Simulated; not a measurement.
## Tc of YbAl3 (Pm-3m) from its phonons

Wanted: λ, ω_log and Tc of YbAl3 (Pm-3m). The cell shown first is a relaxed one, from steps not shown here.

Program: an electronic-structure code. Level of theory: DFT PBEsol, scalar-relativistic, plane waves, PAW. Results are calculated unless marked as measured.

## 1. The cell after earlier relaxation steps

The structure is cubic, space group Pm-3m (No. 221). Conventional cell: a = 4.179 Å, b = 4.179 Å, c = 4.179 Å, α = 90.00°, β = 90.00°, γ = 90.00°. Nearest to Yb lie 12 Al at 2.96 Å. Nearest to Al lie 8 Al at 2.96 Å and 4 Yb at 2.96 Å. Farther neighbours are not listed.

## 2. Resistivity: q 2×2×2, k 6×6×6, scattering 8×8×8

The run that gives the couplings also evaluates McMillan's and Allen and Dynes's formulas and, where asked, the Eliashberg equations, over a range of μ*.

input.yaml

```yaml
crystal:
  lattice:
    - [4.1794522304, 0.0, 0.0]
    - [0.0, 4.1794522304, 0.0]
    - [0.0, 0.0, 4.1794522304]
  atoms:
    - { symbol: Yb, position: [0.0, 0.0, 0.0] }
    - { symbol: Al, position: [0.0, 0.5, 0.5] }
    - { symbol: Al, position: [0.5, 0.5, 0.0] }
    - { symbol: Al, position: [0.5, 0.0, 0.5] }
kpoints:
  mp_grid: { grid: [6, 6, 6] }
hamiltonian:
  xc: pbesol
scf:
  occupations: { method: methfessel_paxton, width: 0.2 }
output:
  eigenvalues: true
phonons:
  method: dfpt
  qmesh: [2, 2, 2]
  temperatures: { t_max: 1000, t_step: 50 }
  qpath:
    path:
      - [[0.0, 0.0, 0.0], [0.0, 0.5, 0.0], [0.5, 0.5, 0.0], [0.0, 0.0, 0.0], [0.5, 0.5, 0.5], [0.0, 0.5, 0.0]]
      - [[0.5, 0.5, 0.5], [0.5, 0.5, 0.0]]
    npoints: 10
  electrical_resistivity:
    mesh: [8, 8, 8]
    temperatures: [20.0, 50.0, 77.0, 100.0, 150.0, 200.0, 300.0, 400.0, 600.0, 800.0]
  superconductivity: { mesh: [8, 8, 8] }
```

Launch:

```console
dft run input.yaml --threads 4 --pin off --max-ram 10240MiB --backend cpu --events-out ev --progress --plain --runs-dir out
```

Numbers of over 12 decimals in the logs are rounded to 6 here.

The program printed:

```text
Engine: dft, aarch64-unknown-linux-gnu
Pseudopotentials: kind: paw
Pseudopotential: Yb, paw, valence charge 24, recommended cutoff 420 eV (normal), Yb.paw
Pseudopotential: Al, paw, valence charge 3, recommended cutoff 420 eV (normal), Al.paw
Functional definition: PBEsol
  exchange = pbesol_x
  correlation = pbesol_c
Crystal: 4 atoms, lattice volume = 73.006 Å³
Basis set: ecut = 420 eV, 1365 PW (Γ), exchange–correlation on 60×60×60 points (8 copies of the dense FFT grid, shifted against one another)
Bands: 21, of which v1, the nominal top of the filled ones, is band 17 counted from 1 (16 counted from 0)
Symmetry: 48 space group operations
k-points: 20 of 216
Non-local potential: Yb, projectors of the file, l = 0: 3, l = 1: 2, l = 2: 2, l = 3: 3
Non-local potential: Al, projectors of the file, l = 0: 2, l = 1: 2, l = 2: 1
PAW form: soft (Blöchl's): semilocal exchange-correlation on the pseudo side does not see the compensation charge
PAW frozen core: Yb, regenerated for the run's functional, and the local potential with it (the file was generated under x = pbe(κ = 0.804, μ = 0.219515), c = pbe(β = 0.066725))
PAW frozen core: Al, regenerated for the run's functional, and the local potential with it (the file was generated under x = pbe(κ = 0.804, μ = 0.219515), c = pbe(β = 0.066725))
PAW one-centre angular grid: Yb, 590 points (default); XC on 64 Gauss nodes
PAW one-centre angular grid: Al, 110 points (default); XC on 64 Gauss nodes
Initial density: superposition of atomic densities (chi_scale 0.1, normalization cell)
Initial wavefunctions: pseudopotential atomic-orbital guess
Functional: x = pbesol(κ = 0.804, μ = 0.123457), c = pbesol(β = 0.046)
SCF iter   1: F=—  HF=-15252.669307 eV  |F-HF|=—  |Δ(HF+E_count)|=         —  Δρ=1.74e-1  dr2=1.91e1  ethr=3.10e-3  ⟨swp⟩=5.8  Hψ=2129  notcnv=0
preconditioner: auto → Kerker (q_TF=auto, 2.390 Å⁻¹)  [metal: Δε(μ)=0.005 eV  Ē_g=8.172 eV  σ=0.200 eV  W_gap=0.02  n_scr=18 (ndim 8)  ℏωp=24.2 eV  f_vac=0.000  D(μ)=17.11/eV (n_scr^D=340)]
SCF iter   2: F=—  HF=-15251.860630 eV  |F-HF|=—  |Δ(HF+E_count)|=   8.09e-1  S|Δr|=    0.00e0  Δρ=7.11e-2  dr2=3.27e0  ethr=3.10e-3  ⟨swp⟩=2.5  Hψ=795  notcnv=0
SCF iter   3: F=—  HF=-15251.652738 eV  |F-HF|=—  |Δ(HF+E_count)|=   2.08e-1  S|Δr|=    0.00e0  Δρ=9.51e-3  dr2=7.66e-2  ethr=3.10e-3  ⟨swp⟩=1.8  Hψ=475  notcnv=0
SCF iter   4: F=—  HF=-15251.636948 eV  |F-HF|=—  |Δ(HF+E_count)|=   1.58e-2  S|Δr|=    0.00e0  Δρ=1.29e-3  dr2=1.24e-3  ethr=2.32e-4  ⟨swp⟩=2.0  Hψ=897  notcnv=0
SCF iter   5: F=—  HF=-15251.636542 eV  |F-HF|=—  |Δ(HF+E_count)|=   4.06e-4  S|Δr|=    0.00e0  Δρ=1.08e-3  dr2=8.38e-4  ethr=3.76e-6  ⟨swp⟩=2.0  Hψ=760  notcnv=0
SCF iter   6: F=—  HF=-15251.635928 eV  |F-HF|=—  |Δ(HF+E_count)|=   6.14e-4  S|Δr|=    0.00e0  Δρ=2.81e-4  dr2=4.79e-5  ethr=2.54e-6  ⟨swp⟩=2.0  Hψ=668  notcnv=0
SCF iter   7: F=—  HF=-15251.635992 eV  |F-HF|=—  |Δ(HF+E_count)|=   6.43e-5  S|Δr|=    0.00e0  Δρ=1.97e-4  dr2=3.11e-5  ethr=1.45e-7  ⟨swp⟩=2.4  Hψ=769  notcnv=0
SCF iter   8: F=—  HF=-15251.635988 eV  |F-HF|=—  |Δ(HF+E_count)|=   4.18e-6  S|Δr|=    0.00e0  Δρ=7.30e-5  dr2=4.03e-6  ethr=9.41e-8  ⟨swp⟩=2.0  Hψ=605  notcnv=0
SCF iter   9: F=—  HF=-15251.635987 eV  |F-HF|=—  |Δ(HF+E_count)|=   8.09e-7  S|Δr|=    0.00e0  Δρ=1.47e-5  dr2=2.28e-7  ethr=1.22e-8  ⟨swp⟩=1.6  Hψ=430  notcnv=0
SCF iter  10: F=—  HF=-15251.635987 eV  |F-HF|=—  |Δ(HF+E_count)|=   3.20e-7  S|Δr|=    0.00e0  Δρ=9.25e-7  dr2=4.71e-10  ethr=6.91e-10  ⟨swp⟩=2.2  Hψ=704  notcnv=0
[...]
SCF 1 converged in 12 iterations: F = -15251.635987 eV  dr2 = 1.56e-12
  greatest PAW one-centre occupation: 0.997 electrons in one spin orbital (limit 2), on the Yb atom at site 0 (counted from 0), in its partial waves of l = 0
phonons: the bands overlap, so this run is a metal and interpolates without the dipole-dipole term. If the crystal is really an insulator or semiconductor, its LO-TO splitting is missing
NSCF: frozen V_eff on 20 k-points
WARN: eigensolver did not converge in 4 slots of this pass, the one above among them; of largest residual over every band (k=5): 1 band(s) unlocked (lowest unlocked band 20, counted from 0; max residual 2.81e-2 eV among the unlocked bands, 2.81e-2 eV over every band); of lowest unlocked band (k=5): band 20
NSCF: frozen V_eff on 64 k-points
DFPT response loops at q = (0, 0, 0) (fractional): preconditioner auto → Kerker (q_TF=auto, 2.390 Å⁻¹) (partly filled bands, converged f_vac=0.000); β = 1.00, the filter's whole step (`scf.mixing.beta` (0.50) is not read by the response loops under this deck's `scf.mixing.preconditioner`; to damp them name `kerker` or `kerker_dos`, under which they read `scf.mixing.beta`, and type it under 1.00, their step now; both keys bind the ground state too); Broyden in place of MSR1
NSCF: frozen V_eff on 128 k-points
DFPT response loops at q = (0, 0, -0.5) (fractional): mixed as the last ones told, above
NSCF: frozen V_eff on 128 k-points
DFPT response loops at q = (0, -0.5, -0.5) (fractional): mixed as the last ones told, above
NSCF: frozen V_eff on 128 k-points
DFPT response loops at q = (-0.5, -0.5, -0.5) (fractional): mixed as the last ones told, above
[...]
SCF iter   3: F=—  HF=-15251.652738 eV  |F-HF|=—  |Δ(HF+E_count)|=   2.08e-1  S|Δr|=    0.00e0  Δρ=9.51e-3  dr2=7.66e-2  ethr=3.10e-3  ⟨swp⟩=1.8  Hψ=475  notcnv=0
SCF iter   4: F=—  HF=-15251.636948 eV  |F-HF|=—  |Δ(HF+E_count)|=   1.58e-2  S|Δr|=    0.00e0  Δρ=1.29e-3  dr2=1.24e-3  ethr=2.32e-4  ⟨swp⟩=2.0  Hψ=897  notcnv=0
SCF iter   5: F=—  HF=-15251.636542 eV  |F-HF|=—  |Δ(HF+E_count)|=   4.06e-4  S|Δr|=    0.00e0  Δρ=1.08e-3  dr2=8.38e-4  ethr=3.76e-6  ⟨swp⟩=2.0  Hψ=760  notcnv=0
SCF iter   6: F=—  HF=-15251.635928 eV  |F-HF|=—  |Δ(HF+E_count)|=   6.14e-4  S|Δr|=    0.00e0  Δρ=2.81e-4  dr2=4.79e-5  ethr=2.54e-6  ⟨swp⟩=2.0  Hψ=668  notcnv=0
SCF iter   7: F=—  HF=-15251.635992 eV  |F-HF|=—  |Δ(HF+E_count)|=   6.43e-5  S|Δr|=    0.00e0  Δρ=1.97e-4  dr2=3.11e-5  ethr=1.45e-7  ⟨swp⟩=2.4  Hψ=769  notcnv=0
SCF iter   8: F=—  HF=-15251.635988 eV  |F-HF|=—  |Δ(HF+E_count)|=   4.18e-6  S|Δr|=    0.00e0  Δρ=7.30e-5  dr2=4.03e-6  ethr=9.41e-8  ⟨swp⟩=2.0  Hψ=605  notcnv=0
SCF iter   9: F=—  HF=-15251.635987 eV  |F-HF|=—  |Δ(HF+E_count)|=   8.09e-7  S|Δr|=    0.00e0  Δρ=1.47e-5  dr2=2.28e-7  ethr=1.22e-8  ⟨swp⟩=1.6  Hψ=430  notcnv=0
SCF iter  10: F=—  HF=-15251.635987 eV  |F-HF|=—  |Δ(HF+E_count)|=   3.20e-7  S|Δr|=    0.00e0  Δρ=9.25e-7  dr2=4.71e-10  ethr=6.91e-10  ⟨swp⟩=2.2  Hψ=704  notcnv=0
[...]
77.00      1.1780e0              no      1.1780e0      1.1780e0      1.1780e0        1.5986e0          1.0943e0
    100.00      2.0453e0              no      2.0453e0      2.0453e0      2.0453e0        2.5890e0          1.9142e0
    150.00      4.1287e0              no      4.1287e0      4.1287e0      4.1287e0        4.8038e0          3.9243e0
    200.00      6.1243e0              no      6.1243e0      6.1243e0      6.1243e0        6.9192e0          5.8621e0
    300.00      9.8794e0              no      9.8794e0      9.8794e0      9.8794e0        1.0901e1          9.5043e0
    400.00      1.3445e1              no      1.3445e1      1.3445e1      1.3445e1        1.4759e1          1.2958e1
    600.00      2.0487e1              no      2.0487e1      2.0487e1      2.0487e1        2.2410e1          1.9808e1
    800.00      2.7333e1              no      2.7333e1      2.7333e1      2.7333e1        2.9840e1          2.6524e1
  mean free path at 20 K (of a tensor a third of its trace): 25563 nm by what each carries, 16158 by the Fermi surface alone
  Hall coefficient in a weak field at 20 K (a third of the trace): -8.113e-10 m³/C (how far it moves between the two finest meshes is not known); by each state's relaxation time: -7.273e-10 m³/C; by a constant relaxation time: -2.235e-10 m³/C
  mean free path at 50 K (of a tensor a third of its trace): 568 nm by what each carries, 391 by the Fermi surface alone
  Hall coefficient in a weak field at 50 K (a third of the trace): -2.467e-10 m³/C (how far it moves between the two finest meshes is not known); by each state's relaxation time: -2.332e-10 m³/C; by a constant relaxation time: -2.244e-10 m³/C
  mean free path at 77 K (of a tensor a third of its trace): 165 nm by what each carries, 128 by the Fermi surface alone
  Hall coefficient in a weak field at 77 K (a third of the trace): -2.252e-10 m³/C (how far it moves between the two finest meshes is not known); by each state's relaxation time: -2.398e-10 m³/C; by a constant relaxation time: -2.244e-10 m³/C
  mean free path at 100 K (of a tensor a third of its trace): 90.3 nm by what each carries, 73.8 by the Fermi surface alone
  Hall coefficient in a weak field at 100 K (a third of the trace): -2.237e-10 m³/C (how far it moves between the two finest meshes is not known); by each state's relaxation time: -2.418e-10 m³/C; by a constant relaxation time: -2.242e-10 m³/C
  mean free path at 150 K (of a tensor a third of its trace): 42.0 nm by what each carries, 36.6 by the Fermi surface alone
  Hall coefficient in a weak field at 150 K (a third of the trace): -2.234e-10 m³/C (how far it moves between the two finest meshes is not known); by each state's relaxation time: -2.427e-10 m³/C; by a constant relaxation time: -2.241e-10 m³/C
  mean free path at 200 K (of a tensor a third of its trace): 27.5 nm by what each carries, 24.6 by the Fermi surface alone
  Hall coefficient in a weak field at 200 K (a third of the trace): -2.258e-10 m³/C (how far it moves between the two finest meshes is not known); by each state's relaxation time: -2.448e-10 m³/C; by a constant relaxation time: -2.245e-10 m³/C
  mean free path at 300 K (of a tensor a third of its trace): 16.7 nm by what each carries, 15.3 by the Fermi surface alone
  Hall coefficient in a weak field at 300 K (a third of the trace): -2.251e-10 m³/C (how far it moves between the two finest meshes is not known); by each state's relaxation time: -2.434e-10 m³/C; by a constant relaxation time: -2.280e-10 m³/C
  mean free path at 400 K (of a tensor a third of its trace): 12.3 nm by what each carries, 11.2 by the Fermi surface alone
  Hall coefficient in a weak field at 400 K (a third of the trace): -2.291e-10 m³/C (how far it moves between the two finest meshes is not known); by each state's relaxation time: -2.467e-10 m³/C; by a constant relaxation time: -2.353e-10 m³/C
  mean free path at 600 K (of a tensor a third of its trace): 8.07 nm by what each carries, 7.37 by the Fermi surface alone
  Hall coefficient in a weak field at 600 K (a third of the trace): -2.472e-10 m³/C (how far it moves between the two finest meshes is not known); by each state's relaxation time: -2.624e-10 m³/C; by a constant relaxation time: -2.611e-10 m³/C
  mean free path at 800 K (of a tensor a third of its trace): 6.07 nm by what each carries, 5.52 by the Fermi surface alone
  Hall coefficient in a weak field at 800 K (a third of the trace): -2.738e-10 m³/C (how far it moves between the two finest meshes is not known); by each state's relaxation time: -2.861e-10 m³/C; by a constant relaxation time: -2.936e-10 m³/C
  the resistivity times a path that all electrons share, by the Fermi surface of the deck's mesh alone (a third of the trace): 1.510e-15 Ω·m²
  not converged in the mesh (λ; λ_tr; the resistivity at 20 K by 40.36 %; the resistivity at 50 K by 3.69 %; the resistivity at 77 K by 20.52 %; the resistivity at 100 K by 34.69 %; the resistivity at 150 K by 51.33 %; the resistivity at 200 K by 51.06 %; the resistivity at 300 K by 54.97 %; the resistivity at 400 K by 53.54 %; the resistivity at 600 K by 51.18 %; the resistivity at 800 K by 51.12 %): between neighbo [...]
  vibrations of 8 cells: unjudged by the run; compare a larger repeat
  the changes of the potential over all sites missed a rigid shift's by 0.00 % (the site terms' by 0.00 %)
  at the force constants' own smearing the fine mesh and the k-points of their solves give squared frequencies that differ by 2.8 % of the larger at the most, at (-0.5, -0.5, -0.5)
--- Superconductivity: potentials and phonons of a 2×2×2 supercell ---
           mesh         λ    ħω_log (meV)  μ* declared at (meV)
          8×8×8    0.1292          20.365               24.164
          4×4×4    5.9445          28.228               28.549
  λ by the species' shares of the modes' patterns: Yb 0.0434, Al 0.0858
  with the Fermi level up to 35.6 meV (the hardest mode) off, states and modes as they are: density of states 0.8527 to 4.4121 /eV of one spin and cell, λ 0.1239 to 0.9611
  transition temperature on the deck's mesh (K), isotropic and anisotropic, restricted to the Fermi surface (FSR) and over the full bandwidth (FBW), and the last with the density of states resolved in a narrower window:
        μ*   McMillan   Allen–Dynes      iso. FSR      iso. FBW    aniso. FSR    aniso. FBW  narrow window
      0.08      0.000         0.000    none_found    none_found    none_found    none_found     none_found
      0.10      0.000         0.000    none_found    none_found    none_found    none_found     none_found
      0.12          -             -    none_found    none_found    none_found    none_found     none_found
      0.13          -             -    none_found    none_found    none_found    none_found     none_found
      0.14          -             -    none_found    none_found    none_found    none_found     none_found
      0.16          -             -    none_found    none_found    none_found    none_found     none_found
      0.20          -             -    none_found    none_found    none_found    none_found     none_found
  none_found: no transition down to 0.1 K
  isotope coefficients −∂ln Tc/∂ln M under μ* = 0.13, the force constants as they are, of the isotropic transitions restricted to the Fermi surface and over the full bandwidth: Yb - and -, Al - and -
  not converged in the mesh (λ, the transition temperature): between neighbouring meshes, the two finest first, λ moves by 4500.23 % and the anisotropic transition temperature over the full bandwidth at μ* = 0.13 by (not known); converged means that the two finest part by at most 2.00 % and 5.00 %
  vibrations of 8 cells: unjudged by the run; compare a larger repeat
  the changes of the potential over all sites missed a rigid shift's by 0.00 % (the site terms' by 0.00 %)
  at the force constants' own smearing the fine mesh and the k-points of their solves give squared frequencies that differ by 2.8 % of the larger at the most, at (-0.5, -0.5, -0.5)
[key lines of the parts left out:]
SCF converged after 12 iterations
Free energy (F): -15251.635987 eV
Fermi energy:    10.184719 eV
```

Elapsed: 2.5 min, on 4 threads of Arm Neoverse V2, shared host; peak memory 3 GiB.

Numbers from this step:

| Item | Value |
| --- | --- |
| volume per atom | 18.25 Å³ |
| metallic on mesh | yes |
| gap on the k-mesh | 0 eV |
| zero point energy | 0.1481 eV/cell |
| share of imaginary modes in the plain interpolation between solved wavevectors | 0 |
| highest frequency, solved or plainly interpolated | 288.4 cm⁻¹ |
| Debye temperature (second moment) | 390 K |
| resistivity at 300 K | 9.879 μΩ cm |
| coupling constant λ | 0.1292 |
| density of states at the Fermi level | 0.9243 states/eV a spin and cell |
| log mean phonon energy ħω_log | 20.36 meV |
| transport coupling constant λ_tr | 0.1636, 0.1636, 0.1636 (xx, yy, zz) |
| Drude plasma energy | 4.43, 4.43, 4.43 eV (xx, yy, zz) |
| resistivity times mean free path | 15.1, 15.1, 15.1 × 10⁻¹⁶ Ω m² (xx, yy, zz) |
| second-moment phonon energy ħω₂ | 24.16 meV |

An empty cell: under 1 mK by a formula, or no transition down to the floor of the Eliashberg search. Transition temperatures:

| μ* | McMillan Tc (K) | Allen–Dynes Tc (K) |
| --- | --- | --- |
| 0.08 | - | - |
| 0.1 | - | - |
| 0.12 | - | - |
| 0.13 | - | - |
| 0.14 | - | - |
| 0.16 | - | - |
| 0.2 | - | - |

[end of part 1 of 2]

[Logs are printed without paths, hosts, clocks, repeated set-up lines and the standing remarks that a program may print on its own settings, such as how far it seeks lower states.]

[Hosts, paths, dates, database ids (printed as entryN), source tags and the programs' standing remarks are cut or masked in the printed files.]
